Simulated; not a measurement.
**Cs_i (4-fold void) in CsBr (Pm-3m), charge −1**

One charge state (−1) of a self-interstitial in CsBr (Pm-3m), run in a cell of 54 host atoms with 1 Cs put in.

Main program and level: unnamed code; plane-wave PAW DFT, PBEsol; relaxation and single points of a defect supercell at fixed charge in a uniform background.

## Step 1: Starting point

The cell holds 55 atoms: 28 Cs and 27 Br. Cell: a = 12.728 Å, b = 12.728 Å, c = 12.728 Å, α = 90.0°, β = 90.0°, γ = 90.0°. It derives from CsBr (space group Pm-3m). Nearest the centre at fractional (0.667, 0.167, 0.750): Cs55 at 0.00 Å, Cs47 at 2.37 Å, Br42 at 2.37 Å, Br24 at 2.37 Å, Cs41 at 2.37 Å, Cs43 at 3.82 Å, Br40 at 3.82 Å, Cs37 at 3.82 Å. The cell carries charge −1.

Known beforehand: the electronic dielectric constant, 2.98, and the static one, 12.13, from a response run on this crystal (DFPT, PBEsol) at that run's own cell.

The cell's shortest repeat is 12.7 Å.

## Step 2: Relaxation, PBEsol

Each atom starts 0.05 Å or so off its site in a random direction: a symmetric start keeps its symmetry, and would miss off-centre moves and Jahn–Teller distortions. Forces are taken at one point at (¼, ¼, ¼). The cell holds 1 electron more than the neutral one, with a uniform background that keeps it neutral on the whole.

The input, qm1.relax/input.yaml:

```yaml
crystal:
  lattice:
    - [12.72793179, 0.0, 0.0]
    - [0.0, 12.72793179, 0.0]
    - [0.0, 0.0, 12.72793179]
  atoms:
    - { symbol: Cs, position: [0.0, 0.0, 0.0] }
    - { symbol: Br, position: [0.16666667, 0.16666667, 0.16666667] }
    - { symbol: Cs, position: [0.0, 0.0, 0.33333333] }
    - { symbol: Br, position: [0.16666667, 0.16666667, 0.5] }
    - { symbol: Cs, position: [0.0, 0.0, 0.66666667] }
    - { symbol: Br, position: [0.16666667, 0.16666667, 0.83333333] }
    - { symbol: Cs, position: [0.0, 0.33333333, 0.0] }
    - { symbol: Br, position: [0.16666667, 0.5, 0.16666667] }
    - { symbol: Cs, position: [0.0, 0.33333333, 0.33333333] }
    - { symbol: Br, position: [0.16666667, 0.5, 0.5] }
    - { symbol: Cs, position: [0.0, 0.33333333, 0.66666667] }
    - { symbol: Br, position: [0.16666667, 0.5, 0.83333333] }
    - { symbol: Cs, position: [0.0, 0.66666667, 0.0] }
    - { symbol: Br, position: [0.16666667, 0.83333333, 0.16666667] }
    - { symbol: Cs, position: [0.0, 0.66666667, 0.33333333] }
    - { symbol: Br, position: [0.16666667, 0.83333333, 0.5] }
    - { symbol: Cs, position: [0.0, 0.66666667, 0.66666667] }
    - { symbol: Br, position: [0.16666667, 0.83333333, 0.83333333] }
    - { symbol: Cs, position: [0.33333333, 0.0, 0.0] }
    - { symbol: Br, position: [0.5, 0.16666667, 0.16666667] }
    - { symbol: Cs, position: [0.33333333, 0.0, 0.33333333] }
    - { symbol: Br, position: [0.5, 0.16666667, 0.5] }
    - { symbol: Cs, position: [0.33333333, 0.0, 0.66666667] }
    - { symbol: Br, position: [0.5, 0.16666667, 0.83333333] }
    - { symbol: Cs, position: [0.33333333, 0.33333333, 0.0] }
    - { symbol: Br, position: [0.5, 0.5, 0.16666667] }
    - { symbol: Cs, position: [0.33333333, 0.33333333, 0.33333333] }
    - { symbol: Br, position: [0.5, 0.5, 0.5] }
    - { symbol: Cs, position: [0.33333333, 0.33333333, 0.66666667] }
    - { symbol: Br, position: [0.5, 0.5, 0.83333333] }
    - { symbol: Cs, position: [0.33333333, 0.66666667, 0.0] }
    - { symbol: Br, position: [0.5, 0.83333333, 0.16666667] }
    - { symbol: Cs, position: [0.33333333, 0.66666667, 0.33333333] }
    - { symbol: Br, position: [0.5, 0.83333333, 0.5] }
    - { symbol: Cs, position: [0.33333333, 0.66666667, 0.66666667] }
    - { symbol: Br, position: [0.5, 0.83333333, 0.83333333] }
    - { symbol: Cs, position: [0.66666667, 0.0, 0.0] }
    - { symbol: Br, position: [0.83333333, 0.16666667, 0.16666667] }
    - { symbol: Cs, position: [0.66666667, 0.0, 0.33333333] }
    - { symbol: Br, position: [0.83333333, 0.16666667, 0.5] }
    - { symbol: Cs, position: [0.66666667, 0.0, 0.66666667] }
    - { symbol: Br, position: [0.83333333, 0.16666667, 0.83333333] }
    - { symbol: Cs, position: [0.66666667, 0.33333333, 0.0] }
    - { symbol: Br, position: [0.83333333, 0.5, 0.16666667] }
    - { symbol: Cs, position: [0.66666667, 0.33333333, 0.33333333] }
    - { symbol: Br, position: [0.83333333, 0.5, 0.5] }
    - { symbol: Cs, position: [0.66666667, 0.33333333, 0.66666667] }
    - { symbol: Br, position: [0.83333333, 0.5, 0.83333333] }
    - { symbol: Cs, position: [0.66666667, 0.66666667, 0.0] }
    - { symbol: Br, position: [0.83333333, 0.83333333, 0.16666667] }
    - { symbol: Cs, position: [0.66666667, 0.66666667, 0.33333333] }
    - { symbol: Br, position: [0.83333333, 0.83333333, 0.5] }
    - { symbol: Cs, position: [0.66666667, 0.66666667, 0.66666667] }
    - { symbol: Br, position: [0.83333333, 0.83333333, 0.83333333] }
    - { symbol: Cs, position: [0.666667, 0.166667, 0.75] }
  host:
    repeats: [3, 3, 3]
    atoms:
      - { symbol: Cs, position: [0.0, 0.0, 0.0] }
      - { symbol: Br, position: [0.5, 0.5, 0.5] }
total_charge: -1
basis:
  ecutwfc: 420
  xc_grid: 2
hamiltonian:
  xc: pbesol
  pseudopotentials: { kind: paw, paw: { folder: soft_1 }, xc_functional: pbe }
kpoints:
  mp_grid: { grid: [1, 1, 1], shift: [0.25, 0.25, 0.25] }
scf:
  occupations: { method: fixed }
  max_iter: 100
output:
  forces: true
  charged_corrections:
    epsilon: 2.98
    static_epsilon: 12.13
    defect_position: [0.666667, 0.166667, 0.75]
relax:
  f_tol: 0.02
  max_steps: 80
  random_displacement: { amplitude: 0.05, seed: 4497 }
checkpoint:
  write: "../qm1.relax.run"
  compress: false
  write_wavefunctions: true
  write_every: 100000
```

Command:

```console
> dft run input.yaml --threads 4 --pin off --max-ram 15073MiB --backend cpu --events-out ev --progress --plain --runs-dir out
```

Numbers of over 12 decimals in the logs are rounded to 6 here.

The log of the run:

```text
[... repeated set-up lines and file paths are left out, and long positions are rounded to six places ...]
Engine: dft, aarch64-unknown-linux-gnu
Pseudopotentials: kind: paw
Pseudopotential: Cs, paw, valence charge 9, recommended cutoff 420 eV (normal), soft_1/Cs.paw
Pseudopotential: Br, paw, valence charge 7, recommended cutoff 420 eV (normal), soft_1/Br.paw
Functional definition: PBEsol
  exchange = pbesol_x
  correlation = pbesol_c
Crystal: 55 atoms, lattice volume = 2061.928 Å³
Basis set: ecut = 420 eV, 40339 PW (Γ), exchange–correlation on 180×180×180 points (8 copies of the dense FFT grid, shifted against one another)
Bands: 276, of which v1, the nominal top of the filled ones, is band 221 counted from 1 (220 counted from 0)
Symmetry: 1 space group operations
k-points: 1
Non-local potential: Cs, projectors of the file, l = 0: 3, l = 1: 2, l = 2: 2, l = 3: 2
Non-local potential: Br, projectors of the file, l = 0: 2, l = 1: 2, l = 2: 2
PAW form: soft (Blöchl's): semilocal exchange-correlation on the pseudo side does not see the compensation charge
PAW frozen core: Cs, regenerated for the run's functional, and the local potential with it (the file was generated under x = pbe(κ = 0.804, μ = 0.219515), c = pbe(β = 0.066725))
PAW frozen core: Br, regenerated for the run's functional, and the local potential with it (the file was generated under x = pbe(κ = 0.804, μ = 0.219515), c = pbe(β = 0.066725))
PAW one-centre angular grid: Cs, 194 points (default); XC on 64 Gauss nodes
PAW one-centre angular grid: Br, 110 points (default); XC on 64 Gauss nodes
Initial density: superposition of atomic densities (chi_scale 0.1, normalization cell, long waves kept (reshape's long-wave potential 0.20 eV rms))
Initial wavefunctions: pseudopotential atomic-orbital guess
Functional: x = pbesol(κ = 0.804, μ = 0.123457), c = pbesol(β = 0.046)
SCF iter   1: F=—  HF=-230385.371244 eV  |F-HF|=—  |Δ(HF+E_count)|=         —  Δρ=3.53e-2  dr2=8.25e1  ethr=3.10e-3  ⟨swp⟩=7.0  Hψ=1408  notcnv=0  defer=53
preconditioner: auto → Resta (q_TF=auto, 2.111 Å⁻¹)  ε∞=3.2  [insulator: Δε(μ)=0.267 eV  Ē_g=10.643 eV  n_scr=340 (ndim 8)  ℏωp=15.9 eV  f_vac=0.001  ε∞_Penn≈3.2]
SCF iter   2: F=—  HF=-230363.535448 eV  |F-HF|=—  |Δ(HF+E_count)|=    2.18e1  Δρ=9.69e-3  dr2=4.12e0  ethr=3.10e-3  ⟨swp⟩=10.0  Hψ=931  notcnv=0  defer=52
SCF iter   3: F=—  HF=-230362.159450 eV  |F-HF|=—  |Δ(HF+E_count)|=    1.38e0  Δρ=4.98e-3  dr2=1.55e0  ethr=9.32e-4  ⟨swp⟩=5.0  Hψ=382  notcnv=0  defer=53
SCF iter   4: F=—  HF=-230362.068390 eV  |F-HF|=—  |Δ(HF+E_count)|=   9.11e-2  Δρ=2.94e-3  dr2=9.29e-1  ethr=3.51e-4  ⟨swp⟩=9.0  Hψ=406  notcnv=0  defer=54
SCF iter   5: F=—  HF=-230361.944775 eV  |F-HF|=—  |Δ(HF+E_count)|=   1.24e-1  Δρ=2.07e-3  dr2=2.87e-1  ethr=2.10e-4  ⟨swp⟩=8.0  Hψ=311  notcnv=0  defer=54
SCF iter   6: F=—  HF=-230361.912875 eV  |F-HF|=—  |Δ(HF+E_count)|=   3.19e-2  Δρ=1.27e-3  dr2=1.02e-1  ethr=6.49e-5  ⟨swp⟩=6.0  Hψ=241  notcnv=0  defer=53
SCF iter   7: F=—  HF=-230361.923244 eV  |F-HF|=—  |Δ(HF+E_count)|=   1.04e-2  Δρ=2.90e-3  dr2=8.46e-1  ethr=2.32e-5  ⟨swp⟩=8.0  Hψ=461  notcnv=0  defer=53  recentre
SCF iter   8: F=—  HF=-230361.909374 eV  |F-HF|=—  |Δ(HF+E_count)|=   1.39e-2  Δρ=8.95e-4  dr2=6.38e-2  ethr=2.32e-5  ⟨swp⟩=7.0  Hψ=388  notcnv=0  defer=53
SCF iter   9: F=—  HF=-230361.910288 eV  |F-HF|=—  |Δ(HF+E_count)|=   9.14e-4  Δρ=8.25e-4  dr2=5.88e-2  ethr=1.44e-5  ⟨swp⟩=4.0  Hψ=233  notcnv=0  defer=53
SCF iter  10: F=—  HF=-230361.906917 eV  |F-HF|=—  |Δ(HF+E_count)|=   3.37e-3  Δρ=3.81e-4  dr2=8.54e-3  ethr=1.33e-5  ⟨swp⟩=3.0  Hψ=231  notcnv=0  defer=53
SCF iter  11: F=—  HF=-230361.906896 eV  |F-HF|=—  |Δ(HF+E_count)|=   2.13e-5  Δρ=4.86e-4  dr2=2.39e-2  ethr=1.93e-6  ⟨swp⟩=1.0  Hψ=276  notcnv=0  defer=53
SCF iter  12: F=—  HF=-230361.906564 eV  |F-HF|=—  |Δ(HF+E_count)|=   3.32e-4  Δρ=5.89e-4  dr2=3.30e-2  ethr=1.93e-6  ⟨swp⟩=3.0  Hψ=389  notcnv=0  defer=53
SCF iter  13: F=—  HF=-230361.906168 eV  |F-HF|=—  |Δ(HF+E_count)|=   3.96e-4  Δρ=2.28e-4  dr2=3.31e-3  ethr=1.93e-6  ⟨swp⟩=2.0  Hψ=229  notcnv=0  defer=53
SCF iter  14: F=—  HF=-230361.906093 eV  |F-HF|=—  |Δ(HF+E_count)|=   7.53e-5  Δρ=1.68e-4  dr2=1.86e-3  ethr=7.49e-7  ⟨swp⟩=2.0  Hψ=227  notcnv=0  defer=53
SCF iter  15: F=—  HF=-230361.906005 eV  |F-HF|=—  |Δ(HF+E_count)|=   8.80e-5  Δρ=5.43e-5  dr2=3.07e-4  ethr=4.21e-7  ⟨swp⟩=4.0  Hψ=586  notcnv=0  defer=53
SCF iter  16: F=—  HF=-230361.906002 eV  |F-HF|=—  |Δ(HF+E_count)|=   2.52e-6  Δρ=2.95e-5  dr2=7.06e-5  ethr=6.95e-8  ⟨swp⟩=3.0  Hψ=228  notcnv=0  defer=53
SCF iter  17: F=-230361.905997 eV  HF=-230361.906001 eV  |F-HF|=4.60e-6  |Δ(HF+E_count)|=   7.25e-7  Δρ=7.01e-6  dr2=5.98e-6  ethr=2.26e-9  ⟨swp⟩=9.0  Hψ=1677  notcnv=0
SCF 1 converged in 17 iterations: F = -230361.905997 eV  dr2 = 5.98e-6
  greatest PAW one-centre occupation: 0.941 electrons in one spin orbital (limit 2), on the Cs atom at site 54 (counted from 0), in its partial waves of l = 0
relax step   1: F+E_penalty+E_count = -230361.90599684 eV  Δ(F+E_penalty+E_count) = +0.000e0 eV  max|allowed force component| = 1.287e1 eV/Å  Δτ_max = 0.0000 Å  (17 SCF iters, dr2 threshold 1.00e-5 eV, accepted)
[... the SCF cycles and remarks between the steps are left out from here to the last step ...]
relax step   2: F+E_penalty+E_count = -230368.10441729 eV  Δ(F+E_penalty+E_count) = -6.198e0 eV  max|allowed force component| = 6.713e0 eV/Å  Δτ_max = 0.1964 Å  (10 SCF iters, dr2 threshold 1.00e-4 eV, accepted)
relax step   3: F+E_penalty+E_count = -230372.01970323 eV  Δ(F+E_penalty+E_count) = -3.915e0 eV  max|allowed force component| = 3.645e0 eV/Å  Δτ_max = 0.1950 Å  (6 SCF iters, dr2 threshold 1.00e-4 eV, accepted)
relax step   4: F+E_penalty+E_count = -230374.14714819 eV  Δ(F+E_penalty+E_count) = -2.127e0 eV  max|allowed force component| = 1.427e0 eV/Å  Δτ_max = 0.1998 Å  (7 SCF iters, dr2 threshold 1.00e-4 eV, accepted)
relax step   5: F+E_penalty+E_count = -230375.04394151 eV  Δ(F+E_penalty+E_count) = -8.968e-1 eV  max|allowed force component| = 3.346e-1 eV/Å  Δτ_max = 0.1967 Å  (6 SCF iters, dr2 threshold 1.00e-4 eV, accepted)
relax step   6: F+E_penalty+E_count = -230375.35139871 eV  Δ(F+E_penalty+E_count) = -3.075e-1 eV  max|allowed force component| = 1.226e-1 eV/Å  Δτ_max = 0.2000 Å  (7 SCF iters, dr2 threshold 7.00e-6 eV, accepted)
relax step   7: F+E_penalty+E_count = -230375.39556343 eV  Δ(F+E_penalty+E_count) = -4.416e-2 eV  max|allowed force component| = 2.959e-2 eV/Å  Δτ_max = 0.1238 Å  (7 SCF iters, dr2 threshold 9.40e-7 eV, accepted)
relax step   8: F+E_penalty+E_count = -230375.40988297 eV  Δ(F+E_penalty+E_count) = -1.432e-2 eV  max|allowed force component| = 5.314e-2 eV/Å  Δτ_max = 0.1834 Å  (8 SCF iters, accepted)
relax step   9: F+E_penalty+E_count = -230375.41578432 eV  Δ(F+E_penalty+E_count) = -5.901e-3 eV  max|allowed force component| = 2.513e-2 eV/Å  Δτ_max = 0.0370 Å  (7 SCF iters, accepted)
relax step  10: F+E_penalty+E_count = -230375.41168499 eV  Δ(F+E_penalty+E_count) = +4.099e-3 eV  max|allowed force component| = 7.967e-2 eV/Å  Δτ_max = 0.2000 Å  (8 SCF iters, rejected (line search))
relax step  11: F+E_penalty+E_count = -230375.41846676 eV  Δ(F+E_penalty+E_count) = -2.682e-3 eV  max|allowed force component| = 4.213e-2 eV/Å  Δτ_max = 0.0977 Å  (7 SCF iters, accepted)
relax step  12: F+E_penalty+E_count = -230375.41760774 eV  Δ(F+E_penalty+E_count) = +8.590e-4 eV  max|allowed force component| = 5.946e-2 eV/Å  Δτ_max = 0.0232 Å  (6 SCF iters, rejected (line search))
SCF iter   1: F=—  HF=-230375.420436 eV  |F-HF|=—  |Δ(HF+E_count)|=         —  Δρ=2.20e-4  dr2=3.21e-3  ethr=1.00e-5  ⟨swp⟩=6.0  Hψ=581  notcnv=0  defer=53
SCF iter   2: F=—  HF=-230375.419778 eV  |F-HF|=—  |Δ(HF+E_count)|=   6.58e-4  Δρ=9.32e-5  dr2=3.14e-4  ethr=7.26e-7  ⟨swp⟩=2.0  Hψ=379  notcnv=0  defer=53
SCF iter   3: F=—  HF=-230375.419714 eV  |F-HF|=—  |Δ(HF+E_count)|=   6.43e-5  Δρ=3.08e-5  dr2=3.04e-5  ethr=7.10e-8  ⟨swp⟩=2.0  Hψ=391  notcnv=0  defer=51
SCF iter   4: F=—  HF=-230375.419239 eV  |F-HF|=—  |Δ(HF+E_count)|=   4.75e-4  Δρ=8.00e-6  dr2=2.27e-6  ethr=6.88e-9  ⟨swp⟩=3.0  Hψ=392  notcnv=0  defer=51
SCF iter   5: F=—  HF=-230375.419240 eV  |F-HF|=—  |Δ(HF+E_count)|=   6.38e-7  Δρ=1.86e-6  dr2=2.36e-7  ethr=5.14e-10  ⟨swp⟩=2.0  Hψ=419  notcnv=0  defer=51
SCF iter   6: F=-230375.419240 eV  HF=-230375.419240 eV  |F-HF|=7.35e-8  |Δ(HF+E_count)|=   4.85e-8  Δρ=8.51e-7  dr2=9.95e-8  ethr=2.26e-11  ⟨swp⟩=6.0  Hψ=890  notcnv=0
SCF 13 converged in 6 iterations: F = -230375.419240 eV  dr2 = 9.95e-8
relax step  13: F+E_penalty+E_count = -230375.41924002 eV  Δ(F+E_penalty+E_count) = -7.733e-4 eV  max|allowed force component| = 1.761e-2 eV/Å  Δτ_max = 0.0114 Å  (6 SCF iters, accepted)
NSCF: frozen V_eff on 1 k-points
the band table was solved once a step of the walk had ended and its energy, with any forces and stress, was formed, with the checks that follow a solve (1407 applications of the Hamiltonian). They found nothing against the state; [...]
SCF converged after 6 iterations
Free energy (F): -230375.419240 eV
Harris-Foulkes:  -230375.419240 eV  (|F-HF|=7.35e-8)
Internal energy: -230375.419240 eV  (E = F + TS)
E sigma→0 (E₀):  -230375.419240 eV
Fermi energy:    8.236681 eV
--- Per-component energies (eV) ---
  E_band       = -1404.555871
  E_kinetic    = 7650.635639
  E_local      = -10297.088836  (includes V_loc(G=0)·N_el)
  E_nonlocal   = 2070.895335
  E_hartree    = 3201.704313
  E_xc         = -10296.022378
  E_vxc        = -6856.439117  (∫ρ·V_xc dr)
  E_paw        = -200623.871041  (= ΣΔE_a)
  E_vpaw       = -375.966966  (= ΣTr[D̂ρ^β])
  E_aug_tail   = -0.000131  (compensation charges beyond the density's cutoff)
  E_ewald      = -22088.200047
  E_core_change = 6.527906  (= ΣΔE_core)
  E_smearing   = -0.000000  (= −TS)
  E_closure    = 0.000000  (closes the sum)
  E_deformation_potential = -12.089375  (in the stress; not in F)
  Σ components = -230375.419240   (vs F -230375.419240, Δ=0.00e0)
--- Forces (eV/Å), atoms counted from 1 ---
  atom   1  Cs    -0.00063731     0.00147525    -0.00077991
  atom   2  Br    -0.00002448    -0.00080133     0.00234192
  [... 19 atoms left out ...]
  atom  22  Br    -0.00103985     0.00092828    -0.00168888
  [... 1 atom left out ...]
  atom  24  Br     0.01005242    -0.00349481    -0.00664369
  [... 12 atoms left out ...]
  atom  37  Cs     0.00043574    -0.00027319     0.00083535
  [... 2 atoms left out ...]
  atom  40  Br     0.00048328     0.00128295    -0.00187394
  atom  41  Cs     0.00497967     0.00131714     0.00339539
  atom  42  Br    -0.00609611    -0.00560541    -0.00537358
  atom  43  Cs     0.00009653     0.00241120    -0.00306871
  [... 3 atoms left out ...]
  atom  47  Cs     0.00687733    -0.01760723     0.01470664
  atom  48  Br    -0.00036527     0.00143538     0.00107536
  [... 6 atoms left out ...]
  atom  55  Cs    -0.00512916     0.00172481    -0.00289591
  max |Σ_I F_I| component: 6.94e-5 eV/Å
--- Charged-cell corrections in eV (Makov–Payne, q = -1.000 e, ε = 12.130) ---
  F (periodic)     = -230375.419240  (uncorrected; the corrections below are reported, never added to it)
  E_corr1          = +0.132315  (monopole, q²α_M/2εL)
  F Makov-Payne    = -230375.286925  (F + E_corr1; no measured alignment; for a localised charge, not one spread in a band: unchecked)
  no potential alignment in this run, which stands beside a crystal: run the host's input off dft write-host-input, and read the two finished runs by dft place-levels (neither reads a slab, a wire or a sheet, whose cell leaves a vacuum)
--- Band table (eV) ---
  k-point 0: bands = ["-16.3901", "-16.3317", "-16.2719", "-16.2639", [... 268 left out ...] "10.3232", "10.3393", "10.3540", "10.3744"]
--- Relaxed structure (13 steps of the walk, 11 accepted, 0 SCFs on fresh bases) ---
  F+E_penalty+E_count = -230375.41924002 eV   max|allowed force component| = 1.761e-2 eV/Å
  atoms:
    - { symbol: Cs, position: [0.010180, -0.008883, 0.016448] }
    - { symbol: Br, position: [0.166445, 0.167035, 0.179043] }
    [... 19 atoms left out ...]
    - { symbol: Br, position: [0.503867, 0.162172, 0.511326] }
    [... 1 atom left out ...]
    - { symbol: Br, position: [0.455852, 0.165314, 0.876064] }
    [... 12 atoms left out ...]
    - { symbol: Cs, position: [0.667043, -0.005112, -0.010201] }
    [... 2 atoms left out ...]
    - { symbol: Br, position: [0.830046, 0.163162, 0.512220] }
    - { symbol: Cs, position: [0.664643, -0.046585, 0.610183] }
    - { symbol: Br, position: [0.880976, 0.168523, 0.878879] }
    - { symbol: Cs, position: [0.667443, 0.339914, -0.012901] }
    [... 3 atoms left out ...]
    - { symbol: Cs, position: [0.665444, 0.371267, 0.597771] }
    - { symbol: Br, position: [0.836319, 0.505824, 0.829921] }
    [... 6 atoms left out ...]
    - { symbol: Cs, position: [0.669874, 0.167927, 0.758307] }
```

The job ended after 4.8 min (4 threads of Arm Neoverse V2, shared host; peak memory 3.1 GiB; 19 min of CPU time).

Relaxation path:

| step | energy less that of the first step (eV) | largest force component (eV/Å) |
| --- | --- | --- |
| 1 | 0.0000 | 12.8736 |
| 2 | -6.1984 | 6.7133 |
| 3 | -10.1137 | 3.6452 |
| 4 | -12.2412 | 1.4272 |
| 5 | -13.1379 | 0.3346 |
| 6 | -13.4454 | 0.1226 |
| 7 | -13.4896 | 0.0296 |
| 8 | -13.5039 | 0.0531 |
| 9 | -13.5098 | 0.0251 |
| 10 | -13.5057 | 0.0797 |
| 11 | -13.5125 | 0.0421 |
| 12 | -13.5116 | 0.0595 |
| 13 | -13.5132 | 0.0176 |

Relaxation steps 10, 12 were tried and not accepted.

The atoms that moved most (Å, from the sites as typed, ahead of the random displacement, the mean shift of all atoms taken out):

| atom | dx | dy | dz | length |
| --- | --- | --- | --- | --- |
| Cs47 | -0.016 | 0.483 | -0.883 | 1.007 |
| Cs41 | -0.027 | -0.593 | -0.725 | 0.937 |
| Br42 | 0.606 | 0.024 | 0.573 | 0.834 |
| Br24 | -0.563 | -0.017 | 0.538 | 0.778 |
| Cs45 | -0.008 | 0.018 | -0.375 | 0.375 |
| Br34 | -0.182 | -0.184 | -0.193 | 0.323 |
| Br28 | -0.173 | 0.196 | -0.184 | 0.319 |
| Br46 | 0.169 | 0.196 | -0.171 | 0.310 |

The largest force component ends at 0.0176 eV/Å, within the tolerance of 0.02 eV/Å. The energy fell by 13.51 eV, counted from the randomly displaced start.

Neighbours of Cs55 at the end:

| atom | distance (Å) |
| --- | --- |
| Br42 | 3.094 |
| Br24 | 3.109 |
| Cs47 | 3.298 |
| Cs41 | 3.319 |
| Cs43 | 3.643 |
| Cs37 | 3.679 |
| Br40 | 3.738 |
| Br22 | 3.788 |

[end of part 1 of 2]

[Logs are printed without paths, hosts, clocks, repeated set-up lines and the standing remarks that a program may print on its own settings, such as how far it seeks lower states.]

[Hosts, paths, dates, database ids (printed as entryN), source tags and the programs' standing remarks are cut or masked in the printed files.]

[A defect's name tells the site on which it was built; relaxed atoms can leave that site.]

[For some hosts the program warned that the k-mesh of the response run may be too coarse for force constants and the static dielectric constant; such warnings are not shown here.]
